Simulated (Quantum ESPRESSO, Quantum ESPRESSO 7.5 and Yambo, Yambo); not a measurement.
# BAs (F-43m): a self-consistent loop beyond G0W0, cycle by cycle

Wanted: G0W0 and self-consistent gaps of BAs (F-43m).

Method: PBE and many-body steps on it, plane waves, in Quantum ESPRESSO 7.5 and Yambo 5.3.0.

**The experiments to reproduce.**

- Gap 2.02 eV: indirect gap from square root of absorption coefficient, average of three samples; transmission and reflection spectroscopy; 300 K; bulk crystal (CVT-grown platelets about 10 um thick) (“Optical properties of cubic boron arsenide”, 2019, arxiv:1911.04914).

- Gap 4.12 eV: direct gap from square of absorption coefficient, average of two samples; spectroscopic ellipsometry; 300 K; bulk crystal (CVT-grown opaque bulk crystals) (“Optical properties of cubic boron arsenide”, 2019, arxiv:1911.04914).

- Gap 1.82 eV: indirect gap from Tauc plot of optical absorption; UV-visible absorption, indirect Tauc plot; 300 K; bulk crystal (three thin as-grown single crystals with the same absorption edge) (“Photoluminescence mapping and time-domain thermo-photoluminescence for rapid imaging and measurement of thermal conductivity of boron arsenide”, 2019, arxiv:1910.07149).

## 1. Starting point

It takes space group F-43m (No. 216, cubic). The conventional cell has a = 4.777 Å, b = 4.777 Å, c = 4.777 Å, α = 90.00°, β = 90.00°, γ = 90.00°. B has 4 As at 2.07 Å nearest. Nearest to As lie 4 B at 2.07 Å. Farther neighbours are not listed.

The cell and positions come from the Crystallography Open Database and are kept as given unless a step says otherwise.

## 2. Empty states on the mesh, 4×4×4 mesh, 126 bands

This step: Quantum ESPRESSO 7.5; DFT, PBE, plane waves, norm-conserving pseudopotentials.

The sums over transitions need many empty states on a uniform mesh; this step solves for them.

The input, pw.in:

```
&control
  calculation = 'nscf'
  prefix = 'x'
  outdir = 'o'
  pseudo_dir = 'pseudo'
/
&system
  ibrav = 0
  nat = 2
  ntyp = 2
  ecutwfc = 100.0
  nbnd = 126
  force_symmorphic = .true.
/
&electrons
  conv_thr = 1e-9
  electron_maxstep = 80
  diago_full_acc = .true.
  diago_thr_init = 5e-6
/
ATOMIC_SPECIES
  B 10.81 B.upf
  As 74.922 As.upf
CELL_PARAMETERS angstrom
  -0.0000000000 2.3885000000 2.3885000000
  2.3885000000 -0.0000000000 2.3885000000
  2.3885000000 2.3885000000 -0.0000000000
ATOMIC_POSITIONS crystal
  B 0.0000000000 0.0000000000 0.0000000000
  As 0.2500000000 0.2500000000 0.2500000000
K_POINTS automatic
  4 4 4 0 0 0
```

The run is started by

```
$ OMP_NUM_THREADS=1 mpirun -n 4 pw.x -nk 4 -in pw.in > pw.out
```

Output:

```text
Program PWSCF v.7.5 starts

     This program is part of the open-source Quantum ESPRESSO suite
     for quantum simulation of materials; please cite
         "P. Giannozzi et al., J. Phys.:Condens. Matter 21 395502 (2009);
         "P. Giannozzi et al., J. Phys.:Condens. Matter 29 465901 (2017);
         "P. Giannozzi et al., J. Chem. Phys. 152 154105 (2020);
     in publications or presentations arising from this work. More details at

     Atomic positions and unit cell read from directory:
     o/x.save/

     Message from routine setup:
[...]
95.7146  98.7650  98.7650  98.8826  99.4394  99.4394 101.9762 105.4360
     [... 4 further rows ...]
   135.1715 135.1715 136.2609 136.2609 142.7040 145.4044 145.4044 146.1271
   146.3393 146.3393 147.2050 147.2050 147.9381 148.2043

          k = 0.3536 0.0000 0.0000 (  3122 PWs)   bands (ev):

     [... further k-points ...]

     highest occupied, lowest unoccupied level (ev):    12.1652   13.6158

     XML data file, pseudopotentials, collected wavefunctions

=------------------------------------------------------------------------------=
   JOB DONE.
=------------------------------------------------------------------------------=
```

Elapsed: 7.7 s, on 4 MPI ranks of Arm Neoverse V1, shared host; peak memory 0.33 GiB; 30 s of CPU time.

Numbers from this step:

```yaml
gap: 1.451 eV
k_of_the_valence_top: 0, 0, 0
k_of_the_conduction_bottom: 0, -0.5, -0.5
least_direct_gap: 3.289 eV
k_points_computed: 8
lowest_point_of_the_top_converged_band_above_the_valence_top: 133.3210 eV
```

On this mesh the gap is 1.451 eV.

The density comes from a self-consistent run that is not shown.

## 3. Conversion and set-up

This step: Yambo 5.3.0; conversion and set-up on PBE, plane waves, norm-conserving pseudopotentials.

The states are converted to the many-body program's format and the q mesh is built.

The run is started by

```
$ (cd o/x.save; p2y > p2y.log; mv SAVE ../..); yambo > setup.log
```

Output:

```text
 Yambo, version 5.3.0

 [02] CORE Variables Setup
 =========================

  [02.01] Unit cells
  ==================

  Cell kind             :  FCC
  Atoms in the cell     :  B  As
  number of B  atoms    :  1
  number of As atoms    :  1

  List of atomic masses
  Mass of B     :  10.81000
  Mass of As    :  74.92200

  List of atomic coordinates    : [cc]
  B1       :  0.000000  0.000000  0.000000  order 1
  As1       :  2.256805  2.256805  2.256805  order 2

  Alat factors          :  4.513611  4.513611  4.513611 [a.u.]
  Direct lattice volume :  183.9087 [a.u.]
[...]
==========================================

 IBZ Q-points                                      :   8
 BZ  Q-points                                      :   64

 K/Q-points units:
 rlu = crystal or reduced units; cc = cartesian coordinates; iku = interal k-units

 Q [1]          [rlu]:  0.000000  0.000000  0.000000
 Q [2]          [rlu]:  0.31652E-17  0.31652E-17  0.25000
 Q [3]          [rlu]: -0.63303E-17 -0.63303E-17 -0.50000
[...]
Q [7]          [rlu]:  0.36976E-16 -0.50000     -0.50000
 Q [8]          [rlu]:  0.250000 -0.500000 -0.250000

  [03.01] X indexes
  =================

   [03.01.01] Sigma indexes
   ========================

 [06] Game Over & Game summary
```

## 4. G0W0

Now the one-shot GW correction: screening in the RPA, then the self-energy of the levels asked for.

This step: G0W0 on PBE, plane waves, norm-conserving pseudopotentials.

The input, gw1.in:

```
HF_and_locXC
gw0
dyson
ppa
em1d
rim_cut
RandQpts= 1000000
RandGvec= 1 RL
EXXRLvcs= 100 Ry
VXCRLvcs= 400 Ry
Chimod= "HARTREE"
% BndsRnXp
 1 | 126 |
%
NGsBlkXp= 15.5 Ry
% LongDrXp
 1 | 1 | 1 |
%
% GbndRnge
 1 | 126 |
%
DysSolver= "n"
ExtendOut
PPAPntXp= 27.21138 eV
% QPkrange
 1 | 8 | 10 | 17 |
%
```

The run is started by

```
$ OMP_NUM_THREADS=1 mpirun -n 4 yambo -F gw1.in -J gw1 -C gw1 > gw1.log
```

Output:

```text
 Yambo, version 5.3.0

 [02] CORE Variables Setup
 =========================

  [... cell, symmetries and grids as in the set-up ...]

  [02.05] Energies & Occupations
  ==============================

  [X] === General ===
  [X] Electronic Temperature                        :  0.000000  0.000000 [eV K]
  [X] Bosonic    Temperature                        :  0.000000  0.000000 [eV K]
  [X] Finite Temperature mode                       : no
  [X] El. density                                   :  0.95404E+24 [cm-3]
  [X] Fermi Level                                   :  12.16515 [eV]

  [X] === Gaps and Widths ===
  [X] Conduction Band Min                           :  1.450685 [eV]
  [X] Valence Band Max                              :  0.000000 [eV]
  [X] Filled Bands                                  :  13
  [X] Empty Bands                                   :   14  126
  [X] Direct Gap                                    :  3.288876 [eV]
  [X] Direct Gap localized at k                     :  1
  [X] Indirect Gap                                  :  1.450685 [eV]
  [X] Indirect Gap between kpts                     :   1   7
  [X] Last valence band width                       :  5.185469 [eV]
  [X] 1st conduction band width                     :  3.822368 [eV]

 [03] Transferred momenta grid and indexing
 ==========================================

 IBZ Q-points                                      :   8
 BZ  Q-points                                      :   64

 K/Q-points units:
 rlu = crystal or reduced units; cc = cartesian coordinates; iku = interal k-units

 Q [1]          [rlu]:  0.000000  0.000000  0.000000
 Q [2]          [rlu]:  0.31652E-17  0.31652E-17  0.25000
 Q [3]          [rlu]: -0.63303E-17 -0.63303E-17 -0.50000
 Q [4]          [rlu]: -0.18488E-16  0.25000      0.25000
 Q [5]          [rlu]: -0.34720E-18  0.25000      0.50000
 Q [6]          [rlu]: -0.63303E-17  0.25000     -0.25000
 Q [7]          [rlu]:  0.36976E-16 -0.50000     -0.50000
 Q [8]          [rlu]:  0.250000 -0.500000 -0.250000

 [04] Coloumb potential Random Integration (RIM)
 ===============================================

  [04.01] RIM initialization
  ==========================

  * Diagonal components only detected *

  8 x (sBL volume)        :  0.168596 [a.u.]
  sBZ random points       :  1000000
  Points outside the sBZ  :   7996195
  RL volume               :  1.348768 [a.u.]
  Integrated volume       :  1.349410 [a.u.]

  [04.02] RIM integrals
  =====================

  Gamma point sphere radius             :  0.100207 [a.u.]
  Points outside the sphere             :   799659
  [Int_sBZ(q=0) 1/q^2]*(Vol_sBZ)^(-1/3) =:  7.764404
                                 should be <:  7.795600

  Summary of Coulomb integrals for non-metallic bands |Q|[au] RIM/Bare

  Q [1] 0.100000E-4 0.995998 * Q [2] 0.301388 1.064955
  Q [4] 0.348013 1.063169 * Q [6] 0.492165 1.026119
  Q [5] 0.577115 1.019126 * Q [3] 0.602777 1.017184
  Q [7] 0.696026 1.014132 * Q [8] 0.778181 1.011034

 [05] Dipoles
 ============

  [05.01] Setup: observables and procedures
  =========================================

 [06] Dynamic Dielectric Matrix (PPA)
 ====================================

 [WR./gw1//ndb.pp]---------------------------------------------------------------
  Brillouin Zone Q/K grids (IBZ/BZ)                :    8   64    8   64
  RL vectors                                       :   3839 [WF]
  Coulomb cutoff potential                         : none
  Electronic Temperature                           :  0.000000 [K]
  Bosonic    Temperature                           :  0.000000 [K]
  PPA    diel. fun.  energies                      : Perdew, Burke & Ernzerhof(X)+Perdew, Burke & Ernzerhof(C)
  wavefunctions                                    : Perdew, Burke & Ernzerhof(X)+Perdew, Burke & Ernzerhof(C)
  Global Gauge                                     : length
  X matrix size                                    :  229
  X band range                                     :    1  126
  X e/h energy range                               : -1.000000 -1.000000 [eV]
  X Time ordering                                  : R
  X Hxc Kernel                                     : HARTREE
  X Drude frequency                                :  0.000000  0.000000
  X poles                                          :  100.0000 [o/o]
  RL vectors in the sum                            :   3839
  [r,Vnl] included                                 : yes
  Field direction                                  :  0.577350E-5  0.577350E-5  0.577350E-5
  BZ energy Double Grid                            : no
  BZ energy DbGd points                            : 0
  BZ Q point size factor                           : -1.000000
  X Optical Averaged directions                    : none

 [07] Local Exchange-Correlation + Non-Local Fock
 ================================================

 [VXC] Plane waves :  24933
 [EXS] Plane waves :  3143

 QP @ state[ 1 ] K range:   1   8
 QP @ state[ 1 ] b range:  10  17

 [xc] Functional : Perdew, Burke & Ernzerhof(X)+Perdew, Burke & Ernzerhof(C)
 [xc] LIBXC used to calculate xc functional
  PP Number of Atomic Species                      :  2
  NLCC RL compoments                               :  24933
  PP Number of Atomic Species                      :  2
  NLCC RL compoments                               :  24933

 [xc] E_xc :  -25.06070 [Ha]
      E_xc :  -50.12139 [Ry]

  Local XC kind (lXC) : Perdew, Burke & Ernzerhof(X)+Perdew, Burke & Ernzerhof(C)
  Non-Local XC kind (nlXC) : Hartree-Fock

  Corrections @ K [1] :  [eV]
 <10|nlXC|10> = -21.33148 -0.33166E-16 <10|lXC|10> = -13.31879 -0.23602E-16
 <11|nlXC|11> = -15.63436 -0.74009E-17 <11|lXC|11> = -14.20356 -0.18882E-15
 <12|nlXC|12> = -15.63445 -0.26637E-16 <12|lXC|12> = -14.20356 -0.18882E-15
 <13|nlXC|13> = -15.63437 -0.72772E-17 <13|lXC|13> = -14.20356  0.47191E-16
 <14|nlXC|14> = -8.292011  0.10077E-17 <14|lXC|14> = -13.05303 -0.74077E-21
 <15|nlXC|15> = -8.292072  0.17859E-17 <15|lXC|15> = -13.05303 -0.47205E-16
[...]
Corrections @ K [2] :  [eV]
[...]
Corrections @ K [3] :  [eV]
[...]
Corrections @ K [4] :  [eV]
[...]
Corrections @ K [5] :  [eV]
[...]
[... 2 further k-points ...]
  Corrections @ K [8] :  [eV]
[...]
<15|nlXC|15> = -7.102643 -0.18783E-17 <15|lXC|15> = -13.28785 -0.23586E-16
 <16|nlXC|16> = -6.595793  0.14890E-17 <16|lXC|16> = -11.80985  0.18882E-15
 <17|nlXC|17> = -7.200425  0.66252E-17 <17|lXC|17> = -13.28077  0.14882E-22

  [07.01] Hartree-Fock occupations report
  =======================================

  [Hartree-Fock] === General ===
  [Hartree-Fock] Electronic Temperature             :  0.000000  0.000000 [eV K]
  [Hartree-Fock] Bosonic    Temperature             :  0.000000  0.000000 [eV K]
  [Hartree-Fock] Finite Temperature mode            : no
  [Hartree-Fock] El. density                        :  0.95404E+24 [cm-3]
  [Hartree-Fock] Fermi Level                        :  12.16515 [eV]

  [Hartree-Fock] === Gaps and Widths ===
  [Hartree-Fock] Conduction Band Min                :  5.686140 [eV]
  [Hartree-Fock] Valence Band Max                   : -1.430810 [eV]
  [Hartree-Fock] Filled Bands                       :  13
  [Hartree-Fock] Empty Bands                        :   14  126
  [Hartree-Fock] Direct Gap                         :  9.480709 [eV]
  [Hartree-Fock] Direct Gap localized at k          :  1
  [Hartree-Fock] Indirect Gap                       :  7.116949 [eV]
  [Hartree-Fock] Indirect Gap between kpts          :   1   7
  [Hartree-Fock] Last valence band width            :  7.017603 [eV]
  [Hartree-Fock] 1st conduction band width          :  4.911084 [eV]

 [08] Dyson equation: Newton solver
 ==================================

  [08.01] G0W0 (W PPA)
  ====================

  [  GW  ] Bands range     :    1  126
  [GW/PPA] G damping       :  0.100000 [eV]

  QP @ state[ 1 ] K range:   1   8
  QP @ state[ 1 ] b range:  10  17

   Sc/G bands                                       :    1  126
   Sc/G damping                                     :  0.100000 ev
   Sc bands terminator                              : no
   Sx RL components                                 :  3143

   QP @ state[ 1 ] K range                          :   1   8
   QP @ state[ 1 ] b range                          :  10  17
   GF energies kind                                 : Perdew, Burke & Ernzerhof(X)+Perdew, Burke & Ernzerhof(C)
   GF WF`s kind                                     : Perdew, Burke & Ernzerhof(X)+Perdew, Burke & Ernzerhof(C)
   Xs energies kind                                 : Perdew, Burke & Ernzerhof(X)+Perdew, Burke & Ernzerhof(C)
   Xs WF`s kind                                     : Perdew, Burke & Ernzerhof(X)+Perdew, Burke & Ernzerhof(C)

 [11] Game Over & Game summary
```

Numbers from this step:

| Quantity | Value |
| --- | --- |
| G0W0 gap on the mesh | 1.977 eV |
| starting gap on the mesh | 1.451 eV |
| k of the valence top | 0, 0, 0 |
| k of the conduction bottom | 0, -0.5, -0.5 |
| least direct G0W0 gap on the computed points | 4.129 eV |
| Z at the valence top | 0.8055 |
| Z at the conduction bottom | 0.8156 |

The gap on the mesh goes from 1.45 eV to 1.98 eV, a correction of +0.53 eV.

## 5. evGW0, cycle 1

This step: evGW0 on PBE, plane waves, norm-conserving pseudopotentials.

gw2.in, as its differences from gw1.in of step 4:

```diff
@@ -27 +27,2 @@
 %
+GfnQPdb= "E < ./gw1/ndb.QP"
```

The run is started by

```
$ OMP_NUM_THREADS=1 mpirun -n 4 yambo -F gw2.in -J gw2,gw1_W -C gw2 > gw2.log
```

Output:

```text
 Yambo, version 5.3.0

 [02] CORE Variables Setup
 =========================

  [... cell, symmetries and grids as in the set-up ...]

  [02.05] Energies & Occupations
  ==============================

  [X] === General ===
  [X] Electronic Temperature                        :  0.000000  0.000000 [eV K]
  [X] Bosonic    Temperature                        :  0.000000  0.000000 [eV K]
  [X] Finite Temperature mode                       : no
  [X] El. density                                   :  0.95404E+24 [cm-3]
  [X] Fermi Level                                   :  12.16515 [eV]

  [X] === Gaps and Widths ===
  [X] Conduction Band Min                           :  1.450685 [eV]
  [X] Valence Band Max                              :  0.000000 [eV]
  [X] Filled Bands                                  :  13
  [X] Empty Bands                                   :   14  126
  [X] Direct Gap                                    :  3.288876 [eV]
  [X] Direct Gap localized at k                     :  1
  [X] Indirect Gap                                  :  1.450685 [eV]
  [X] Indirect Gap between kpts                     :   1   7
  [X] Last valence band width                       :  5.185469 [eV]
  [X] 1st conduction band width                     :  3.822368 [eV]

 [03] Transferred momenta grid and indexing
 ==========================================

 IBZ Q-points                                      :   8
 BZ  Q-points                                      :   64

 K/Q-points units:
 rlu = crystal or reduced units; cc = cartesian coordinates; iku = interal k-units

 Q [1]          [rlu]:  0.000000  0.000000  0.000000
 Q [2]          [rlu]:  0.31652E-17  0.31652E-17  0.25000
 Q [3]          [rlu]: -0.63303E-17 -0.63303E-17 -0.50000
[...]
[G+QP] Indirect Gap                               :  1.977207 [eV]
  [G+QP] Indirect Gap between kpts                  :   1   7
  [G+QP] Last valence band width                    :  5.446796 [eV]
  [G+QP] 1st conduction band width                  :  4.002181 [eV]

  [coarse-grid] Minimum Bare Gap        [ev]:  1.450685
  [coarse-grid] Minimum Gap Correction  [ev]:  0.526522

  Eqp @ K [1]
  -187.8486 -130.5367 -130.5367 -130.5367  -36.4302  -36.4302  -36.4302  -36.4103
   -36.4103     -15.4648      0.00000    -0.175640E-4 -0.327093E-5   4.12878      4.12875      4.12890
    5.42676  10.49702  14.15607  14.15607  15.47930  15.47930  15.47930  20.11231
[...]
Eqp @ K [2]
[...]
Eqp @ K [3]
[...]
Eqp @ K [4]
[...]
Eqp @ K [5]
[...]
[... 2 further k-points ...]
  Eqp @ K [8]
[...]
7.89618  13.31266  16.63917  16.92259  20.07887  23.84882  24.19498  25.17765
   25.34050  26.88265  27.84219  31.84495  32.26086  33.32295  34.80010  37.29125

 [07] Dipoles
 ============

  [07.01] Setup: observables and procedures
  =========================================

 [08] Dynamic Dielectric Matrix (PPA)
 ====================================

   Sc/G bands                                       :    1  126
   Sc/G damping                                     :  0.100000 ev
   Sc bands terminator                              : no
   Sx RL components                                 :  3143

   QP @ state[ 1 ] K range                          :   1   8
   QP @ state[ 1 ] b range                          :  10  17
   GF energies kind                                 : Perdew, Burke & Ernzerhof(X)+Perdew, Burke & Ernzerhof(C)+ E < ./gw1/ndb.QP + @E Fit
   GF WF`s kind                                     : Perdew, Burke & Ernzerhof(X)+Perdew, Burke & Ernzerhof(C)
   Xs energies kind                                 : Perdew, Burke & Ernzerhof(X)+Perdew, Burke & Ernzerhof(C)
   Xs WF`s kind                                     : Perdew, Burke & Ernzerhof(X)+Perdew, Burke & Ernzerhof(C)

 [13] Game Over & Game summary
```

This step gave:

```yaml
quasiparticle_gap_on_the_mesh: 2.032 eV
gap_of_the_density_functional_on_the_mesh: 1.451 eV
k_of_the_valence_top: 0, 0, 0
k_of_the_conduction_bottom: 0, -0.5, -0.5
least_direct_quasiparticle_gap_on_the_computed_points: 4.217 eV
z_at_the_valence_top: 0.8089
z_at_the_conduction_bottom: 0.8223
```

Against G0W0 in Yambo (4×4×4 mesh, 126 bands, screening to 210.9 eV, Godby-Needs plasmon pole), the gap moves by +0.055 eV.

The program's own table gives 2.126 eV, which is too large where the input levels are shifted: this version takes Σc at the unshifted level E₀, yet steps from the shifted one. The value above is the Newton step from E₀, E₀ + Z(Σc + Σx − Vxc), rebuilt from the printed columns.

[end of part 1 of 2]

[Paths, hosts, dates, memory and timing lines, banners, echoed tables and standing remarks are left out of the program output.]

[Logs are printed without paths, hosts, clocks, repeated set-up lines and the standing remarks that a program may print on its own settings, such as how far it seeks lower states.]

[Runs of the session that timed out or met a known fault of the program may be left out.]

[Hosts, paths, dates, database ids (printed as entryN), source tags and the programs' standing remarks are cut or masked in the printed files.]
